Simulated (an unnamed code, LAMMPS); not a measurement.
# A ladder of settings on liquid mixture of tetramethylsilane and H2O at 300 K (130 atoms)

Aim: see how far forces, energy, pressure and gap of liquid mixture of tetramethylsilane and H2O at 300 K (130 atoms) move when the settings change, and what each change costs. A setting counts as converged where the r.m.s. difference of forces stays under 1 % of the r.m.s. force.

Program: the unnamed code. Level of theory: Kohn-Sham DFT, PBE+D4, PAW (set soft_2), plane waves. Results are calculated unless marked as measured.

Most raw output is cut from this account.

**1. Starting point**

The cell holds 130 atoms: 20 C, 5 Si, 90 H and 15 O. Cell: a = 11.635 Å, b = 11.635 Å, c = 11.635 Å, α = 90.0°, β = 90.0°, γ = 90.0°. 5 tetramethylsilane, 15 H2O placed at random, at 0.75 g/cm³; overlaps pushed apart, then 10 ps at 450 K with MMFF94 bonds, angles, torsions, charges and radii (Halgren, J. Comput. Chem. 17, 490 (1996)) in harmonic and 12-6 forms; SPC/E water (Berendsen, Grigera and Straatsma, J. Phys. Chem. 91, 6269 (1987)). Snapshot after 20 ps at 300 K and fixed volume.

Before any run, some limits are plain. The network of contacts between molecules at the start is that of the classical potential that made the cell, and needn't be the one that DFT or experiment would give. The density was typed from a rule of thumb and may lie off the real one at this temperature. Sampling is at Γ alone, for a cell whose shortest periodic width is 12 Å.

**2. Making the structure**

A classical potential makes the cell, at a small fraction of what the same run would cost in DFT.

This step: classical MD, MMFF94 bonds, angles, torsions, charges and radii (Halgren, J. Comput. Chem. 17, 490 (1996)) in harmonic and 12-6 forms; SPC/E water (Berendsen, Grigera and Straatsma, J. Phys. Chem. 91, 6269 (1987)) (LAMMPS 22 Jul 2025 - Update 4).

Contents of in.lmp:

```
# liquid mixture of tetramethylsilane and H2O
units real
atom_style full
boundary p p p
bond_style harmonic
angle_style harmonic
dihedral_style opls
improper_style harmonic
special_bonds lj 0 0 0.5 coul 0 0 0.75
read_data data.lmp
neigh_modify delay 0 every 1 check yes one 4000
comm_modify cutoff 12.0
timestep 0.5
thermo_style custom step time temp pe press density
thermo_modify norm yes
# push overlapping molecules apart
pair_style soft 2.6
pair_coeff * * 0.0
variable a equal ramp(1,60)
fix ad all adapt 1 pair soft a * * v_a
velocity all create 450 529361 mom yes dist gaussian
fix lim all nve/limit 0.03
fix lan all langevin 450 450 50 529362 zero yes
thermo 1000
run 3000 post no
unfix ad
pair_style lj/cut/coul/long 9.0
pair_modify mix arithmetic tail yes
pair_coeff 1 1 0.0678 3.3680   # C
pair_coeff 2 2 0.2508 4.1360   # Si
pair_coeff 3 3 0.0216 2.5400   # H
pair_coeff 4 4 0.1553 3.1660   # O
pair_coeff 5 5 0.0000 1.0000   # H
kspace_style pppm 1.0e-4
# [... 18 lines left out ...]
compute msd all msd com yes
thermo 5000
fix md all nvt temp 300 300 100
run 20000 post no
print "== T300: mean square displacement over the hold $(c_msd[4]:%.2f) A^2"
unfix md
uncompute msd
write_dump all custom T300.dump id type xs ys zs modify sort id
```

Launch:

```console
$ lmp -in in.lmp -log none -nocite
```

The input also reads data.lmp (atoms, bonds and types; not printed here).

**3. Plane-wave single point**

This run is the reference for what follows, at a cutoff of 420 eV.

Contents of input.yaml:

```yaml
crystal:
  lattice:
    - [11.63475, 0.0, 0.0]
    - [0.0, 11.63475, 0.0]
    - [0.0, 0.0, 11.63475]
  atoms:
    - { symbol: C, position: [0.83584, 0.45341, 0.7038] }
    - { symbol: Si, position: [0.84101, 0.37115, 0.84362] }
    - { symbol: C, position: [0.98778, 0.37072, 0.89535] }
    - { symbol: C, position: [0.80698, 0.22453, 0.81205] }
    - { symbol: C, position: [0.75502, 0.41826, 0.95768] }
    - { symbol: H, position: [0.9047, 0.4242, 0.65838] }
    - { symbol: H, position: [0.76017, 0.44265, 0.64986] }
    - { symbol: H, position: [0.85437, 0.5437, 0.73072] }
    - { symbol: H, position: [0.98489, 0.31133, 0.97087] }
    - { symbol: H, position: [0.02079, 0.45254, 0.93058] }
    - { symbol: H, position: [0.04366, 0.33739, 0.8279] }
    - { symbol: H, position: [0.8651, 0.19584, 0.74018] }
    - { symbol: H, position: [0.7177, 0.22242, 0.79021] }
    - { symbol: H, position: [0.83024, 0.16684, 0.88261] }
    - { symbol: H, position: [0.74296, 0.51321, 0.94942] }
    - { symbol: H, position: [0.79654, 0.38886, 0.03658] }
    - { symbol: H, position: [0.67373, 0.38113, 0.95509] }
    - { symbol: C, position: [0.23413, 0.05568, 0.79554] }
    - { symbol: Si, position: [0.09912, 0.98177, 0.77051] }
    - { symbol: C, position: [0.13511, 0.83238, 0.73874] }
    - { symbol: C, position: [0.00789, 0.03777, 0.65916] }
    - { symbol: C, position: [0.01173, 0.00111, 0.90538] }
    - { symbol: H, position: [0.26932, 0.02959, 0.87578] }
    - { symbol: H, position: [0.29872, 0.02394, 0.73228] }
    - { symbol: H, position: [0.22799, 0.15012, 0.79897] }
    - { symbol: H, position: [0.16556, 0.78514, 0.8156] }
    - { symbol: H, position: [0.19458, 0.81902, 0.66884] }
    - { symbol: H, position: [0.05552, 0.77878, 0.71953] }
    - { symbol: H, position: [0.92173, 0.01003, 0.66316] }
    - { symbol: H, position: [0.03658, 0.00993, 0.57206] }
    - { symbol: H, position: [0.00478, 0.13326, 0.66356] }
    - { symbol: H, position: [0.98829, 0.09195, 0.92152] }
    [... 92 atom lines left out ...]
    - { symbol: O, position: [0.63982, 0.1847, 0.43221] }
    - { symbol: H, position: [0.57083, 0.1421, 0.46074] }
    - { symbol: H, position: [0.70411, 0.1293, 0.41862] }
    - { symbol: O, position: [0.35867, 0.76254, 0.29281] }
    - { symbol: H, position: [0.28173, 0.76437, 0.33106] }
    - { symbol: H, position: [0.3589, 0.81696, 0.22629] }
kpoints:
  mp_grid: { grid: [1, 1, 1] }
hamiltonian:
  xc: pbe
  dispersion: d4
scf:
  occupations: { method: fixed }
output:
  forces: true
  stress: true
  populations: true
  dos:
    method: { smearing: { sigma: 0.1 } }
    de: 0.1
    projected: { site_lists: { C: [C], H: [H], O: [O], Si: [Si] } }
  eigenvalues: true
  write_density: true
  write_potential: true
  volumetric_format: npy
```

Launch:

```console
$ dft run input.yaml --threads 4 --pin off --max-ram 8192MiB --backend cpu --events-out ev --progress --plain --runs-dir out
```

The job ended after 16 s (4 threads of Arm Neoverse V2, shared host; peak memory 1.6 GiB; 60 s of CPU time).

The program notes that the exchange-correlation potential is rough where the density is thin.

Numbers from this run:

- free energy: -18161.7050 eV
- free energy per atom: -139.7054 eV/atom
- SCF cycles: 9
- pressure: 1.091 GPa
- r.m.s. force component: 0.8454 eV/Å
- longest force: 4.067 eV/Å
- Fermi energy: -2.845 eV
- gap (highest filled to lowest empty level): 4.494 eV
- spilling of the projection: 0.01286

The r.m.s. force component of 0.85 eV/Å and the pressure of 1.1 GPa set the scale for the differences below.

**4. Cutoff 250 eV**

The basis is cut, and this run measures the price in accuracy. It goes from 420 to 250 eV.

input.yaml, the sections that differ from step 3:

```yaml
output:
  forces: true
  stress: true
  populations: true
  dos:
    method: { smearing: { sigma: 0.15 } }
    de: 0.1
    projected: { site_lists: { C: [C], H: [H], O: [O], Si: [Si] } }
  eigenvalues: true
basis:
  ecutwfc: "250 eV"
# crystal, kpoints, hamiltonian, scf: as in step 3
```

Elapsed: 9.6 s, on 4 threads; peak memory 0.87 GiB; 36 s of CPU time.

The program notes that the cutoff lies under the one recommended for these potentials.

Forces differ from the reference by 119 meV/Å r.m.s., 14 % of their size, far over a tolerance of 1 %; the energy by +370 meV/atom, the pressure by +0.18 GPa and the gap by -0.090 eV. The setting is coarser than the default on purpose.

**5. Own harder PAW set (930 eV)**

The potentials are swapped, which tests an error that a higher cutoff doesn't remove. Both sets freeze the same number of core electrons. Besides, the cutoff goes from 420 to 930 eV.

This step: Kohn-Sham DFT, PBE+D4, PAW (dft set), plane waves (unnamed code).

input.yaml, the sections that differ from step 4:

```yaml
hamiltonian:
  xc: pbe
  dispersion: d4
  pseudopotentials: { kind: paw, source: dft }
output:
  forces: true
  stress: true
  populations: true
  dos:
    method: { smearing: { sigma: 0.08 } }
    de: 0.1
    projected: { site_lists: { C: [C], H: [H], O: [O], Si: [Si] } }
  eigenvalues: true
# crystal, kpoints, scf: as in step 4
# basis: removed
```

It took 50 s on 4 threads; peak memory 5.1 GiB; 3.3 min of CPU time.

Keys that differ from the reference: hamiltonian.pseudopotentials.kind = "paw" and hamiltonian.pseudopotentials.source = "dft".

Forces differ from the reference by 8.4 meV/Å r.m.s., 1.00 % of their size; the pressure by -0.034 GPa. It took 50 s and 11 cycles; the reference's time can't be set against it, since the two runs asked for unlike analyses.

**6. Spin polarised**

Spin is switched on, but no starting moments are typed.

This step: Kohn-Sham DFT, PBE+D4, PAW (set soft_2), plane waves (unnamed code).

input.yaml, the sections that differ from step 5:

```yaml
hamiltonian:
  xc: pbe
  dispersion: d4
scf:
  occupations: { method: fixed }
  lower_state_search: "off"
output:
  forces: true
  stress: true
  populations: true
  dos:
    method: { smearing: { sigma: 0.15 } }
    de: 0.1
    projected: { site_lists: { C: [C], H: [H], O: [O], Si: [Si] } }
  eigenvalues: true
magnetization:
  spin_polarized: true
# crystal, kpoints: as in step 5
```

It took 17 s on 4 threads; peak memory 1.8 GiB.

The program notes that spin was on with no starting moments.

Keys that differ from the reference: magnetization.spin_polarized = true and scf.lower_state_search = "off".

Forces differ from the reference by 0.016 meV/Å r.m.s., 0.0019 % of their size. The run ended on the unpolarised solution; from a start without moments that doesn't show that none is preferred.

Read from the output:

```
free energy                                      : -18161.7050 eV
free energy per atom                             : -139.7054 eV/atom
SCF cycles                                       : 11
pressure                                         : 1.091 GPa
r.m.s. force component                           : 0.8454 eV/Å
longest force                                    : 4.067 eV/Å
Fermi energy                                     : -2.845 eV
gap (highest filled to lowest empty level) : 4.494 eV
spilling of the projection                       : 0.01286
```

Length of the force by element:

| element | coordination | atoms | mean length of the force (eV/Å) | spread | least | most |
| --- | --- | --- | --- | --- | --- | --- |
| C | all | 20 | 2.28 | 0.822 | 0.950 | 4.07 |
| H | all | 90 | 1.03 | 0.632 | 0.101 | 3.64 |
| O | all | 15 | 0.789 | 0.268 | 0.341 | 1.33 |
| Si | all | 5 | 1.92 | 0.463 | 1.20 | 2.40 |

Löwdin charges by element (they lack the spilled electrons, 0.028 e an atom on average):

| element | coordination | atoms | mean charge (e) | spread | least | most |
| --- | --- | --- | --- | --- | --- | --- |
| C | all | 20 | -0.791 | 0.0191 | -0.848 | -0.764 |
| H | all | 90 | 0.263 | 0.0955 | 0.160 | 0.419 |
| O | all | 15 | -0.699 | 0.0196 | -0.720 | -0.659 |
| Si | all | 5 | 1.25 | 0.0138 | 1.24 | 1.28 |

Density of states as counts of states in windows of 1 eV (from the Fermi level), total and the larger projections:

| from (eV) | to (eV) | total up | total down | C p | O p | H s | C s |
| --- | --- | --- | --- | --- | --- | --- | --- |
| -14 | -13 | 0.0 | 0.0 | 0.0 | 0.0 | 0.0 | 0.0 |
| -13 | -12 | 0.1 | 0.1 | 0.0 | 0.0 | 0.1 | 0.1 |
| -12 | -11 | 4.9 | 4.9 | 0.2 | 0.0 | 3.1 | 4.7 |
| -11 | -10 | 13.0 | 13.0 | 0.3 | 0.0 | 9.5 | 13.7 |
| -10 | -9 | 2.0 | 2.0 | 0.0 | 0.0 | 1.4 | 2.1 |
| -9 | -8 | 0.0 | 0.0 | 0.0 | 0.0 | 0.0 | 0.0 |
| -8 | -7 | 2.8 | 2.8 | 0.0 | 3.8 | 1.7 | 0.0 |
| -7 | -6 | 11.9 | 11.9 | 0.1 | 16.3 | 7.0 | 0.0 |
| -6 | -5 | 1.3 | 1.3 | 1.2 | 0.4 | 0.5 | 0.0 |
| -5 | -4 | 11.2 | 11.2 | 11.5 | 1.9 | 5.6 | 0.2 |
| -4 | -3 | 22.9 | 22.9 | 22.1 | 7.2 | 13.5 | 0.1 |
| -3 | -2 | 21.9 | 21.9 | 17.5 | 12.0 | 12.3 | 0.1 |
| -2 | -1 | 8.7 | 8.7 | 3.4 | 11.5 | 1.2 | 0.1 |
| -1 | 0 | 23.8 | 23.8 | 17.1 | 21.9 | 3.4 | 0.7 |
| 0 | 1 | 0.4 | 0.4 | 0.4 | 0.1 | 0.1 | 0.0 |
| 1 | 4 | 0.0 | 0.0 | 0.0 | 0.0 | 0.0 | 0.0 |
| 4 | 5 | 1.0 | 1.0 | 0.0 | 0.0 | 1.1 | 0.2 |

With fixed occupations the program's Fermi level is the highest filled level; weight inside the gap is the broadening of levels at its edges.

Between -20 and -14 eV lie 30 more states.

The levels nearest the highest filled one (over half full), pooled over k-points and spins:

| level less the highest filled one (eV) | occupation |
| --- | --- |
| -0.222 | 1 |
| -0.222 | 1 |
| -0.163 | 1 |
| -0.163 | 1 |
| 0 | 1 |
| 0 | 1 |
| 4.49 | 0 |
| 4.49 | 0 |
| 5.46 | 0 |
| 5.46 | 0 |
| 5.60 | 0 |
| 5.60 | 0 |

**7. Dispersion D3(BJ)+ATM**

One dispersion term is swapped for another; the reference holds D4. Such a term doesn't depend on the density, so the levels stay.

This step: Kohn-Sham DFT, PBE+D3(BJ) with three-body term, PAW (set soft_2), plane waves (unnamed code).

input.yaml, the sections that differ from step 6:

```yaml
hamiltonian:
  xc: pbe
  dispersion: d3bjatm
scf:
  occupations: { method: fixed }
output:
  forces: true
  stress: true
  populations: intrinsic
  dos:
    method: { smearing: { sigma: 0.08 } }
    de: 0.1
    projected: { site_lists: { C: [C], H: [H], O: [O], Si: [Si] } }
  eigenvalues: true
# crystal, kpoints: as in step 6
# magnetization: removed
```

Wall time 15 s (4 threads); peak memory 1.6 GiB.

Forces differ from the reference by 2.9 meV/Å r.m.s., 0.34 % of their size; the pressure by -0.028 GPa.

**8. Functional RPBE+D4**

This functional strengthens the gradient correction of exchange, which tends to weaken binding against PBE. Besides, the parameters of the dispersion term change with the functional.

This step: Kohn-Sham DFT, RPBE+D4, PAW (set soft_2), plane waves (unnamed code).

input.yaml, the sections that differ from step 7:

```yaml
hamiltonian:
  xc: rpbe
  dispersion: d4
output:
  forces: true
  stress: true
  populations: true
  dos:
    method: { smearing: { sigma: 0.1 } }
    de: 0.1
    projected: { site_lists: { C: [C], H: [H], O: [O], Si: [Si] } }
  eigenvalues: true
# crystal, kpoints, scf: as in step 7
```

Wall time 15 s (4 threads); peak memory 1.6 GiB.

Forces differ from the reference by 38 meV/Å r.m.s., 4.4 % of their size; the pressure by +0.22 GPa and the gap by +0.051 eV.

**9. Functional HSE06+D4**

HSE06 mixes in a quarter of exact exchange at short range, which counters self-interaction, at a higher cost. Besides, the parameters of the dispersion term change with the functional.

This step: Kohn-Sham DFT, HSE06+D4, PAW (set soft_2), plane waves (unnamed code).

Edit input.yaml of step 8 so:

```diff
@@ -10,3 +10,3 @@
 hamiltonian:
-  xc: rpbe
+  xc: hse06
   dispersion: d4
@@ -19,3 +19,3 @@
   dos:
-    method: { smearing: { sigma: 0.1 } }
+    method: { smearing: { sigma: 0.08 } }
     de: 0.1
```

Wall time 2.8 min (4 threads); peak memory 3.5 GiB; 11 min of CPU time.

The program notes that the exchange threshold is loose for the stress and the SCF threshold is loose for the stress.

Forces differ from the reference by 230 meV/Å r.m.s., 27 % of their size; the pressure by -1.4 GPa and the gap by +1.3 eV. It took 2.8 min and 14 cycles; the reference's time can't be set against it, since the two runs asked for unlike analyses.

Read from the output:

| Property | Result |
| --- | --- |
| free energy | -18164.5928 eV |
| free energy per atom | -139.7276 eV/atom |
| SCF cycles | 14 |
| pressure | -0.268 GPa |
| r.m.s. force component | 0.9486 eV/Å |
| longest force | 4.216 eV/Å |
| Fermi energy | -3.78 eV |
| gap (highest filled to lowest empty level) | 5.808 eV |
| spilling of the projection | 0.01317 |

Length of the force by element:

| element | coordination | atoms | mean length of the force (eV/Å) | spread | least | most |
| --- | --- | --- | --- | --- | --- | --- |
| C | all | 20 | 2.37 | 0.829 | 1.03 | 4.22 |
| H | all | 90 | 1.24 | 0.659 | 0.178 | 3.46 |
| O | all | 15 | 1.28 | 0.350 | 0.394 | 1.97 |
| Si | all | 5 | 1.97 | 0.474 | 1.21 | 2.44 |

Löwdin charges by element (they lack the spilled electrons, 0.028 e an atom on average):

| element | coordination | atoms | mean charge (e) | spread | least | most |
| --- | --- | --- | --- | --- | --- | --- |
| C | all | 20 | -0.791 | 0.0189 | -0.847 | -0.764 |
| H | all | 90 | 0.265 | 0.100 | 0.158 | 0.425 |
| O | all | 15 | -0.716 | 0.0189 | -0.737 | -0.677 |
| Si | all | 5 | 1.29 | 0.0134 | 1.27 | 1.31 |

States in the cell by windows of 1 eV, zero at the Fermi level; the larger projections on atomic orbitals stand beside the total:

| from (eV) | to (eV) | total | O p | C p | H s | C s |
| --- | --- | --- | --- | --- | --- | --- |
| -18 | -14 | 0.0 | 0.0 | 0.0 | 0.0 | 0.0 |
| -14 | -13 | 0.7 | 0.0 | 0.0 | 0.2 | 0.4 |
| -13 | -12 | 9.3 | 0.0 | 0.2 | 2.9 | 4.5 |
| -12 | -11 | 25.9 | 0.0 | 0.3 | 9.4 | 13.6 |
| -11 | -10 | 4.1 | 0.0 | 0.0 | 1.5 | 2.2 |
| -10 | -8 | 0.0 | 0.0 | 0.0 | 0.0 | 0.0 |
| -8 | -7 | 15.3 | 10.5 | 0.0 | 4.4 | 0.0 |
| -7 | -6 | 14.7 | 10.2 | 0.1 | 4.3 | 0.0 |
| -6 | -5 | 9.3 | 0.1 | 5.2 | 1.4 | 0.2 |
| -5 | -4 | 30.0 | 5.3 | 13.7 | 8.4 | 0.1 |
| -4 | -3 | 45.0 | 9.8 | 19.9 | 12.8 | 0.1 |
| -3 | -2 | 35.7 | 10.6 | 14.0 | 9.7 | 0.0 |
| -2 | -1 | 23.8 | 19.1 | 2.9 | 0.7 | 0.1 |
| -1 | 0 | 35.4 | 10.1 | 17.1 | 3.3 | 0.6 |
| 0 | 1 | 0.7 | 0.0 | 0.5 | 0.1 | 0.0 |
| 1 | 5 | 0.0 | 0.0 | 0.0 | 0.0 | 0.0 |

The curve was stored every 0.10 eV, coarse against its broadening of 0.08 eV, so these counts are rough.

With fixed occupations the program's Fermi level is the highest filled level; weight inside the gap is the broadening of levels at its edges.

Between -21 and -18 eV lie 30 more states.

The levels nearest the highest filled one (over half full), pooled over k-points and spins:

| level less the highest filled one (eV) | occupation |
| --- | --- |
| -0.451 | 2 |
| -0.395 | 2 |
| -0.360 | 2 |
| -0.248 | 2 |
| -0.222 | 2 |
| 0 | 2 |
| 5.81 | 0 |
| 6.78 | 0 |
| 6.93 | 0 |
| 7.05 | 0 |
| 7.15 | 0 |
| 7.27 | 0 |

**10. What each setting buys**

Each row is set against the plane-wave reference (Kohn-Sham DFT, PBE+D4, PAW (set soft_2), plane waves; r.m.s. force component 0.845 eV/Å). Energies are set beside the reference only for runs with its functional, potentials and electron count. The program adds a Pulay correction for the finite basis to its stress, so pressure follows the cutoff otherwise than in a code without one. Times are for 4 threads of Arm Neoverse V2, shared host. The reference's time includes grids, which some other runs skip.

| run | Δ force, r.m.s. (meV/Å) | share of r.m.s. force (%) | Δ energy (meV/atom) | Δ pressure (GPa) | Δ gap (eV) | cycles | time | host memory (GiB) |
| --- | --- | --- | --- | --- | --- | --- | --- | --- |
| reference | - | - | - | - | - | 9 | 16 s | 1.6 |
| cutoff 250 eV | 119 | 14.1 | 370 | 0.184 | -0.0896 | 10 | 9.6 s | 0.87 |
| own harder PAW set (930 eV) | 8.42 | 0.996 | - | -0.0337 | 0.0023 | 11 | 50 s | 5.1 |
| spin polarised § | 0.016 | 0.0019 | 0 | 0 | 0 | 11 | 17 s | 1.8 |
| dispersion D3(BJ)+ATM | 2.88 | 0.340 | - | -0.0278 | 0 | 9 | 15 s | 1.6 |
| functional RPBE+D4 | 37.6 | 4.45 | - | 0.217 | 0.051 | 9 | 15 s | 1.6 |
| functional HSE06+D4 | 230 | 27.2 | - | -1.36 | 1.31 | 14 | 2.8 min | 3.5 |

§ No starting moments were typed, so this run doesn't test for magnetism.

(Continued in part 2 of 2.)

[Logs are printed without paths, hosts, clocks, repeated set-up lines and the standing remarks that a program may print on its own settings, such as how far it seeks lower states.]

[Hosts, paths, dates, database ids (printed as entryN), source tags and the programs' standing remarks are cut or masked in the printed files.]

[The MMFF94 radii named for the starting cell were scaled by 0.96; in molecules described by MMFF94, hydrogen bound to N, O or S took a small fixed 12-6 site in their place.]
